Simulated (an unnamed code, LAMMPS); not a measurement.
**Hybrid functionals on Al2O3 with crystalline order left by the classical run (155 atoms)**

Wanted: a ladder of functionals for Al2O3 with crystalline order left by the classical run (155 atoms) at one geometry.

Program: the unnamed code. Level of theory: Kohn-Sham DFT, PBE, PAW (set soft_2), plane waves. Results are calculated unless marked as measured.

**Experiments to compare with.** The mean number of oxygen atoms around aluminium in anodized alumina glass was determined from the peak areas of a solid-state aluminium NMR spectrum (“Structure of alumina glass”, 2022, PMC8752723): number of O about Al 4.73.

Most raw output is cut from this account.

## (1) The starting structure

The cell holds 155 atoms: 62 Al and 93 O. Its edges and angles: a = 11.819 Å, b = 11.819 Å, c = 11.819 Å, α = 90.0°, β = 90.0°, γ = 90.0°. 155 atoms (62 Al, 93 O) placed at random at 3.18 g/cm³, melted at 5000 K for 10 ps at fixed volume with the Morse and Coulomb pair potential with partial charges (Pedone, Malavasi, Menziani, Cormack and Segre, J. Phys. Chem. B 110, 11780 (2006)). Quenched from 5000 K to 300 K at 20 K/ps and fixed volume, held 5 ps, then minimised at fixed cell.

Limits known from the start: The quench rate of 20 K/ps far exceeds what a furnace or splat quench reaches, so expect more defects and frozen-in strain than in a real sample. The starting topology of bonds comes from the classical model, and needn't be the one that DFT or experiment would give. Only the Γ point is sampled, in a cell whose shortest periodic width is 12 Å.

## (2) The classical run that made the cell

A classical potential supplies the starting structure, since it reaches far longer times than DFT.

This step: classical MD, Morse and Coulomb pair potential with partial charges (Pedone, Malavasi, Menziani, Cormack and Segre, J. Phys. Chem. B 110, 11780 (2006)) (LAMMPS 22 Jul 2025 - Update 4).

in.lmp

```
# melt-quench of Al62O93
units metal
atom_style charge
boundary p p p
region box block 0 11.8191 0 11.8191 0 11.8191
create_box 2 box
mass 1 26.9815   # Al
mass 2 15.9990   # O
create_atoms 1 random 62 207889 NULL overlap 1.5 maxtry 2000
create_atoms 2 random 93 207896 NULL overlap 1.5 maxtry 2000
pair_style hybrid/overlay pedone 5.5 coul/long 8.0
pair_coeff * * coul/long
pair_coeff 1 2 pedone 0.361581 1.900442 2.164818 0.9   # Al-O
pair_coeff 2 2 pedone 0.042395 1.379316 3.618701 22   # O-O
set type 1 charge 1.8
set type 2 charge -1.2
kspace_style pppm 1.0e-4
neigh_modify delay 0 every 1 check yes
thermo_style custom step time temp pe press density
thermo_modify norm yes
timestep 0.002
thermo 100
min_style cg
minimize 1e-4 1e-4 200 2000
reset_timestep 0
velocity all create 5000 207890 mom yes dist gaussian
fix lim all nve/limit 0.05
fix lan all langevin 5000 5000 0.2 207891 zero yes
thermo 500
run 1000 post no
unfix lim
unfix lan
thermo 833
fix md all nvt temp 5000 5000 0.2
run 5000 post no
unfix md
thermo 11750
fix md all nvt temp 5000 300 0.2
run 117500 post no
unfix md
thermo 1250
fix md all nvt temp 300 300 0.2
run 2500 post no
unfix md
thermo 100
min_style cg
minimize 0 1e-3 2000 20000
write_dump all custom glass.dump id type xs ys zs modify sort id
```

Started as:

```sh
$ lmp -in in.lmp -log none -nocite
```

Hardware: 1 thread of Arm Neoverse V1, shared host.

## (3) Plane-wave single point

This run is the reference for what follows, at a cutoff of 420 eV.

input.yaml

```yaml
crystal:
  lattice:
    - [11.8191, 0.0, 0.0]
    - [0.0, 11.8191, 0.0]
    - [0.0, 0.0, 11.8191]
  atoms:
    - { symbol: Al, position: [0.54048, 0.42766, 0.32118] }
    - { symbol: Al, position: [0.3961, 0.69816, 0.08341] }
    - { symbol: Al, position: [0.40388, 0.30223, 0.48149] }
    - { symbol: Al, position: [0.49342, 0.46169, 0.00317] }
    - { symbol: Al, position: [0.39738, 0.55941, 0.50078] }
    - { symbol: Al, position: [0.59919, 0.84911, 0.16048] }
    - { symbol: Al, position: [0.54586, 0.69808, 0.66292] }
    - { symbol: Al, position: [0.76837, 0.81614, 0.56243] }
    - { symbol: Al, position: [0.53253, 0.17779, 0.00677] }
    - { symbol: Al, position: [0.39228, 0.82651, 0.51256] }
    - { symbol: Al, position: [0.88374, 0.68638, 0.75936] }
    - { symbol: Al, position: [0.75166, 0.30729, 0.06125] }
    - { symbol: Al, position: [0.1603, 0.94416, 0.24468] }
    - { symbol: Al, position: [0.11336, 0.80708, 0.83436] }
    - { symbol: Al, position: [0.39215, 0.45406, 0.75237] }
    - { symbol: Al, position: [0.50387, 0.20524, 0.6729] }
    - { symbol: Al, position: [0.92628, 0.04734, 0.46705] }
    - { symbol: Al, position: [0.15392, 0.85859, 0.50073] }
    - { symbol: Al, position: [0.23494, 0.44647, 0.33505] }
    - { symbol: Al, position: [0.15331, 0.20345, 0.25352] }
    - { symbol: Al, position: [0.79675, 0.18201, 0.66259] }
    - { symbol: Al, position: [0.92879, 0.04325, 0.88388] }
    - { symbol: Al, position: [0.38445, 0.06775, 0.16461] }
    - { symbol: Al, position: [0.66475, 0.53668, 0.15416] }
    - { symbol: Al, position: [0.91196, 0.34455, 0.1904] }
    - { symbol: Al, position: [0.54148, 0.93268, 0.66267] }
    - { symbol: Al, position: [0.01356, 0.58169, 0.2615] }
    - { symbol: Al, position: [0.28232, 0.90969, 0.9908] }
    - { symbol: Al, position: [0.1259, 0.5569, 0.83485] }
    - { symbol: Al, position: [0.63188, 0.17953, 0.24876] }
    - { symbol: Al, position: [0.64807, 0.56999, 0.84132] }
    - { symbol: Al, position: [0.13857, 0.444, 0.58192] }
    [... 117 atom lines left out ...]
    - { symbol: O, position: [0.61306, 0.56732, 0.31303] }
    - { symbol: O, position: [0.38653, 0.05853, 0.33446] }
    - { symbol: O, position: [0.86109, 0.8207, 0.04013] }
    - { symbol: O, position: [0.76639, 0.42528, 0.15628] }
    - { symbol: O, position: [0.1653, 0.07136, 0.33021] }
    - { symbol: O, position: [0.14808, 0.55655, 0.67098] }
kpoints:
  mp_grid: { grid: [1, 1, 1] }
hamiltonian:
  xc: pbe
scf:
  occupations: { method: fixed }
output:
  forces: true
  stress: true
  populations: true
  dos:
    method: { smearing: { sigma: 0.08 } }
    de: 0.1
    projected: { site_lists: { Al: [Al], O: [O] } }
  eigenvalues: true
  write_density: true
  write_potential: true
  volumetric_format: npy
```

Started as:

```sh
$ dft run input.yaml --threads 4 --pin off --max-ram 8192MiB --backend cpu --events-out ev --progress --plain --runs-dir out
```

It took 54 s on 4 threads of Arm Neoverse V1, shared host; peak memory 2.4 GiB; 3.4 min of CPU time.

Numbers from this run:

* free energy: -86310.5982 eV
* free energy per atom: -556.8426 eV/atom
* SCF cycles: 10
* pressure: -3.159 GPa
* r.m.s. force component: 0.4089 eV/Å
* longest force: 1.54 eV/Å
* Fermi energy: 6.051 eV
* gap (highest filled to lowest empty level): 3.159 eV
* spilling of the projection: 0.008187

The r.m.s. force component of 0.41 eV/Å and the pressure of -3.2 GPa set the scale for the differences below.

## (4) Functional HSE06

HSE06 mixes in a quarter of exact exchange at short range, which counters self-interaction, at a higher cost.

This step: Kohn-Sham DFT, HSE06, PAW (set soft_2), plane waves (unnamed code).

input.yaml, as its differences from that of step 3:

```diff
@@ -10,3 +10,3 @@
 hamiltonian:
-  xc: pbe
+  xc: hse06
 scf:
@@ -22,4 +22 @@
   eigenvalues: true
-  write_density: true
-  write_potential: true
-  volumetric_format: npy
```

Wall time 13 min (4 threads); peak memory 6.6 GiB; 52 min of CPU time.

The program notes that the exchange threshold is loose for the stress and the SCF threshold is loose for the stress.

Forces differ from the reference by 90 meV/Å r.m.s., 22 % of their size; the pressure by -6.2 GPa and the gap by +1.7 eV. It took 13 min and 15 cycles; the reference's time can't be set against it, since the two runs asked for unlike analyses.

The run gave:

```yaml
free_energy: -86326.7767 eV
free_energy_per_atom: -556.9469 eV/atom
scf_cycles: 15
pressure: -9.386 GPa
r_m_s_force_component: 0.3943 eV/Å
longest_force: 1.416 eV/Å
fermi_energy: 4.809 eV
spacing_of_highest_filled_and_lowest_empty_level: 4.845 eV
spilling_of_the_projection: 0.008607
```

Length of the force by element and coordination:

| element | coordination | atoms | mean length of the force (eV/Å) | spread | least | most |
| --- | --- | --- | --- | --- | --- | --- |
| Al | all | 62 | 0.565 | 0.212 | 0.0995 | 1.05 |
| Al | 4 | 28 | 0.538 | 0.218 | 0.124 | 0.912 |
| Al | 5 | 20 | 0.644 | 0.197 | 0.114 | 1.05 |
| Al | 6 | 14 | 0.505 | 0.184 | 0.0995 | 0.778 |
| O | all | 93 | 0.659 | 0.318 | 0.0403 | 1.42 |
| O | 2 | 2 | 0.852 | 0.0999 | 0.752 | 0.952 |
| O | 3 | 74 | 0.664 | 0.334 | 0.0403 | 1.42 |
| O | 4 | 15 | 0.631 | 0.256 | 0.222 | 1.26 |
| O | 5 | 2 | 0.479 | 0.0808 | 0.398 | 0.559 |

Löwdin charges by element and coordination (they lack the spilled electrons, 0.041 e an atom on average):

```
element  coordination  atoms  mean charge (e)  spread   least    most
     Al           all     62             1.39  0.0414    1.31    1.46
     Al             4     28             1.43  0.0183    1.39    1.46
     Al             5     20             1.36  0.0194    1.32    1.41
     Al             6     14             1.34  0.0138    1.31    1.37
      O           all     93           -0.855   0.019  -0.927  -0.807
      O             2      2           -0.899  0.0282  -0.927  -0.870
      O             3     74           -0.860  0.0118  -0.884  -0.826
      O             4     15           -0.828  0.0088  -0.846  -0.817
      O             5      2           -0.813  0.0063  -0.820  -0.807
```

Density of states as counts of states in windows of 1 eV (from the Fermi level), total and the larger projections:

```
from (eV)  to (eV)  total    O p  Al p
      -10       -8    0.0    0.0   0.0
       -8       -7   30.2   22.6   2.0
       -7       -6   58.8   44.7   5.3
       -6       -5   75.8   59.6  10.2
       -5       -4   80.3   67.3   9.2
       -4       -3   97.9   87.1   7.4
       -3       -2  108.1  101.3   4.1
       -2       -1   87.8   84.4   1.6
       -1        0   18.4   17.9   0.3
        0        1    0.7    0.6   0.0
        1        4    0.0    0.0   0.0
        4        5    2.0    0.0   0.1
```

The curve was stored every 0.10 eV, coarse against its broadening of 0.08 eV, so these counts are rough.

With fixed occupations the program's Fermi level is the highest filled level; weight inside the gap is the broadening of levels at its edges.

Between -22 and -10 eV lie 186 more states.

The levels nearest the highest filled one (over half full), pooled over k-points and spins:

```csv
level less the highest filled one (eV),occupation
-0.769,2
-0.729,2
-0.620,2
-0.463,2
-0.0897,2
0,2
4.85,0
6.18,0
6.53,0
6.88,0
6.91,0
6.94,0
```

## (5) Functional r2SCAN (500 eV)

The meta-GGA r2SCAN uses the kinetic energy density as well as the density and its gradient. Besides, the cutoff goes from 420 to 500 eV.

This step: Kohn-Sham DFT, r2SCAN, PAW (set soft_2), plane waves (unnamed code).

input.yaml, as its differences from that of step 4:

```diff
@@ -10,3 +10,3 @@
 hamiltonian:
-  xc: hse06
+  xc: r2scan
 scf:
```

The job ended after 1.9 min (4 threads; peak memory 4.8 GiB; 7.3 min of CPU time).

Forces differ from the reference by 68 meV/Å r.m.s., 17 % of their size; the pressure by -5.8 GPa and the gap by +0.66 eV. It took 1.9 min and 10 cycles; the reference's time can't be set against it, since the two runs asked for unlike analyses.

## (6) Functional LDA

LDA has no gradient correction and tends to overbind.

This step: Kohn-Sham DFT, LDA, PAW (set soft_2), plane waves (unnamed code).

input.yaml, as its differences from that of step 5:

```diff
@@ -10,3 +10,3 @@
 hamiltonian:
-  xc: r2scan
+  xc: lda
 scf:
```

It took 49 s on 4 threads; peak memory 2.2 GiB; 3.2 min of CPU time.

Forces differ from the reference by 100 meV/Å r.m.s., 25 % of their size; the pressure by -9.1 GPa and the gap by -0.094 eV.

## (7) Functional PBE0

PBE0 mixes in a quarter of exact exchange at all ranges.

This step: Kohn-Sham DFT, PBE0, PAW (set soft_2), plane waves (unnamed code).

input.yaml, as its differences from that of step 6:

```diff
@@ -10,3 +10,3 @@
 hamiltonian:
-  xc: lda
+  xc: pbe0
 scf:
```

Wall time 14 min (4 threads); peak memory 6.6 GiB.

Forces differ from the reference by 90 meV/Å r.m.s., 22 % of their size; the pressure by -6.3 GPa and the gap by +2.4 eV. It took 14 min and 16 cycles; the reference's time can't be set against it, since the two runs asked for unlike analyses.

## (8) Functional PBEsol

PBEsol restores the gradient expansion of exchange for slowly varying densities and usually gives shorter bonds in solids than PBE.

This step: Kohn-Sham DFT, PBEsol, PAW (set soft_2), plane waves (unnamed code).

input.yaml, as its differences from that of step 7:

```diff
@@ -10,3 +10,3 @@
 hamiltonian:
-  xc: pbe0
+  xc: pbesol
 scf:
```

The job ended after 52 s (4 threads; peak memory 2.4 GiB).

Forces differ from the reference by 30 meV/Å r.m.s., 7.4 % of their size; the pressure by -3.9 GPa and the gap by -0.079 eV.

## (9) Cost against change

Differences are against the plane-wave reference (Kohn-Sham DFT, PBE, PAW (set soft_2), plane waves), whose r.m.s. force component is 0.409 eV/Å. Times are for 4 threads of Arm Neoverse V1, shared host. The reference's time includes grids, which some other runs skip.

```
                       run  Δ force, r.m.s. (meV/Å)  share of r.m.s. force (%)  Δ pressure (GPa)  Δ gap (eV)  cycles     time  host memory (GiB)
                 reference                        -                          -                 -           -      10     54 s                2.4
          functional HSE06                     89.5                       21.9             -6.23        1.69      15   13 min                6.6
functional r2SCAN (500 eV)                     67.9                       16.6             -5.83       0.660      10  1.9 min                4.8
            functional LDA                      100                       24.5             -9.09     -0.0942      10     49 s                2.2
           functional PBE0                     89.8                       22.0             -6.29        2.44      16   14 min                6.6
         functional PBEsol                     30.2                       7.39             -3.90     -0.0789      10     52 s                2.4
```

## (10) What the reference run shows

The comparisons rest on this run, so its electronic structure is set out here.

Neighbours are counted within 2.38 Å (O-Al).

Length of the force by element and coordination:

```
element  coordination  atoms  mean length of the force (eV/Å)  spread   least   most
     Al           all     62                            0.549   0.201   0.122  0.986
     Al             4     28                            0.517   0.213   0.141  0.936
     Al             5     20                            0.637   0.173   0.179  0.986
     Al             6     14                            0.485   0.168   0.122  0.793
      O           all     93                            0.700   0.344  0.0687   1.54
      O             2      2                             1.11  0.0965    1.02   1.21
      O             3     74                            0.716   0.349  0.0687   1.54
      O             4     15                            0.604   0.288   0.238   1.31
      O             5      2                            0.437   0.148   0.289  0.584
```

Löwdin charges by element and coordination (they lack the spilled electrons, 0.039 e an atom on average):

```csv
element,coordination,atoms,mean charge (e),spread,least,most
Al,all,62,1.33,0.0412,1.26,1.41
Al,4,28,1.37,0.0187,1.33,1.41
Al,5,20,1.31,0.0173,1.27,1.35
Al,6,14,1.28,0.0123,1.26,1.31
O,all,93,-0.823,0.0198,-0.892,-0.770
O,2,2,-0.863,0.0288,-0.892,-0.834
O,3,74,-0.828,0.0128,-0.852,-0.790
O,4,15,-0.795,0.0094,-0.816,-0.784
O,5,2,-0.778,0.0077,-0.786,-0.770
```

Density of states as counts of states in windows of 1 eV (from the Fermi level), total and the larger projections:

| from (eV) | to (eV) | total | O p | Al p | Al s |
| --- | --- | --- | --- | --- | --- |
| -14 | -8 | 0.0 | 0.0 | 0.0 | 0.0 |
| -8 | -7 | 12.8 | 9.4 | 0.8 | 2.4 |
| -7 | -6 | 58.6 | 43.6 | 4.7 | 8.8 |
| -6 | -5 | 75.7 | 58.0 | 10.1 | 5.0 |
| -5 | -4 | 83.3 | 68.2 | 10.6 | 2.2 |
| -4 | -3 | 99.5 | 87.3 | 8.4 | 1.4 |
| -3 | -2 | 113.3 | 105.4 | 4.9 | 0.6 |
| -2 | -1 | 92.6 | 88.9 | 1.9 | 0.3 |
| -1 | 0 | 21.6 | 20.9 | 0.3 | 0.0 |
| 0 | 1 | 0.6 | 0.6 | 0.0 | 0.0 |
| 1 | 3 | 0.0 | 0.0 | 0.0 | 0.0 |
| 3 | 4 | 2.0 | 0.0 | 0.1 | 1.2 |
| 4 | 5 | 4.3 | 0.6 | 1.5 | 1.1 |

The curve was stored every 0.100 eV, coarse against its broadening of 0.08 eV, so these counts are rough.

With fixed occupations the program's Fermi level is the highest filled level; weight inside the gap is the broadening of levels at its edges.

Between -20 and -14 eV lie 186 more states.

The levels nearest the highest filled one (over half full), pooled over k-points and spins:

```csv
level less the highest filled one (eV),occupation
-0.703,2
-0.678,2
-0.571,2
-0.418,2
-0.0818,2
0,2
3.16,0
4.53,0
4.78,0
5.10,0
5.13,0
5.17,0
```

Valence density in the ac plane at fractional y = 0.442, with atoms of Al and O within 0.2 Å of it. It is the smooth field of the valence electrons, not physical close to the nuclei.

Ten steps, logarithmic in the rise over the least value, from '0' (0.0 e/Å³) to '9' (6.5 e/Å³), each cell a mean:
```
001122111111122111222110000000000
321111123321112344321111110000012
764211357753213578642124554211246
985312479985324799853247997422469
975211368975224688642247997522468
542101235543112344321135675311245
111111111221111111111112232211122
001122110012222101122211111122210
011122210001111101122111111111110
332111122111111122211123332111112
775311345542113466531146776311246
997422478974224799742247998521358
986322479974224799742236887421257
543111356653113466431123443211124
111111223322222233221101111011111
000112111122233211112110000011100
111112111222222211112110000001111
332111345431111233322111111101123
875312578752112467642123555321246
997423689963113589963235898532258
876422567742112589863235898531246
443211233321112355532123565311113
111111111001122222221111222100000
001222210001222111122111000000000
```
Columns run along a (11.8 Å), rows up along c (11.8 Å). Atoms in or near the plane, at fractional coordinates: Al at (0.54, 0.32), Al at (0.39, 0.75), Al at (0.23, 0.34), Al at (0.14, 0.58), Al at (0.88, 0.74), Al at (0.14, 0.09), Al at (0.63, 0.59), O at (0.75, 0.82), O at (0.01, 0.50), O at (0.75, 0.51), O at (0.51, 0.84), O at (0.25, 0.18), O at (0.02, 0.18), O at (0.50, 0.49) and more.

Electrostatic potential energy in the ac plane at fractional y = 0.442, with atoms of Al and O within 0.2 Å of it. With pseudopotentials it is smooth inside the atoms' cores, unlike the true potential.

Ten even steps from '0' (-34 eV) to '9' (12 eV), each cell a mean:
```
999999999999986565689999999999999
999999999999998767899999999999999
579999985579999743699999889999996
028999940028888400289885115988860
148999962146555632699984003765662
899999998875775689999998667567667
999999999975665689999999998567558
999888999987667889988789998755678
997655689999999998755557999988899
986577578999999998657756899999999
556566577899999866656656447999997
005666751159988400476673002888981
127988850049988400589996225888983
889999876689999866889999889999999
999997555579999875568999999999999
999986577568998756656899999999999
999987566568998756656899999999999
999998766789999865567899999999999
348999842389999975688999888998886
004877710169999810168887312898882
336555554599999831278887202899996
986577568999999877899999878999999
986566578999987555689999999999999
998766789999986676579999999999999
```
Columns run along a (11.8 Å; values clipped at the 3rd and 97th percentile), rows up along c (11.8 Å). Atoms in or near the plane, at fractional coordinates: Al at (0.54, 0.32), Al at (0.39, 0.75), Al at (0.23, 0.34), Al at (0.14, 0.58), Al at (0.88, 0.74), Al at (0.14, 0.09), Al at (0.63, 0.59), O at (0.75, 0.82), O at (0.01, 0.50), O at (0.75, 0.51), O at (0.51, 0.84), O at (0.25, 0.18), O at (0.02, 0.18), O at (0.50, 0.49) and more.

Mean Löwdin charges: Al +1.33, O -0.82 e (they miss 0.82 % of the electrons, so they add up to more than the cell's charge). The largest share in the top eV of filled states is O p (98 % of the projected weight), and in the lowest eV of empty states Al s (61 % of the projected weight).

(Continued in part 2 of 2.)

[Logs are printed without paths, hosts, clocks, repeated set-up lines and the standing remarks that a program may print on its own settings, such as how far it seeks lower states.]

[Hosts, paths, dates, database ids (printed as entryN), source tags and the programs' standing remarks are cut or masked in the printed files.]
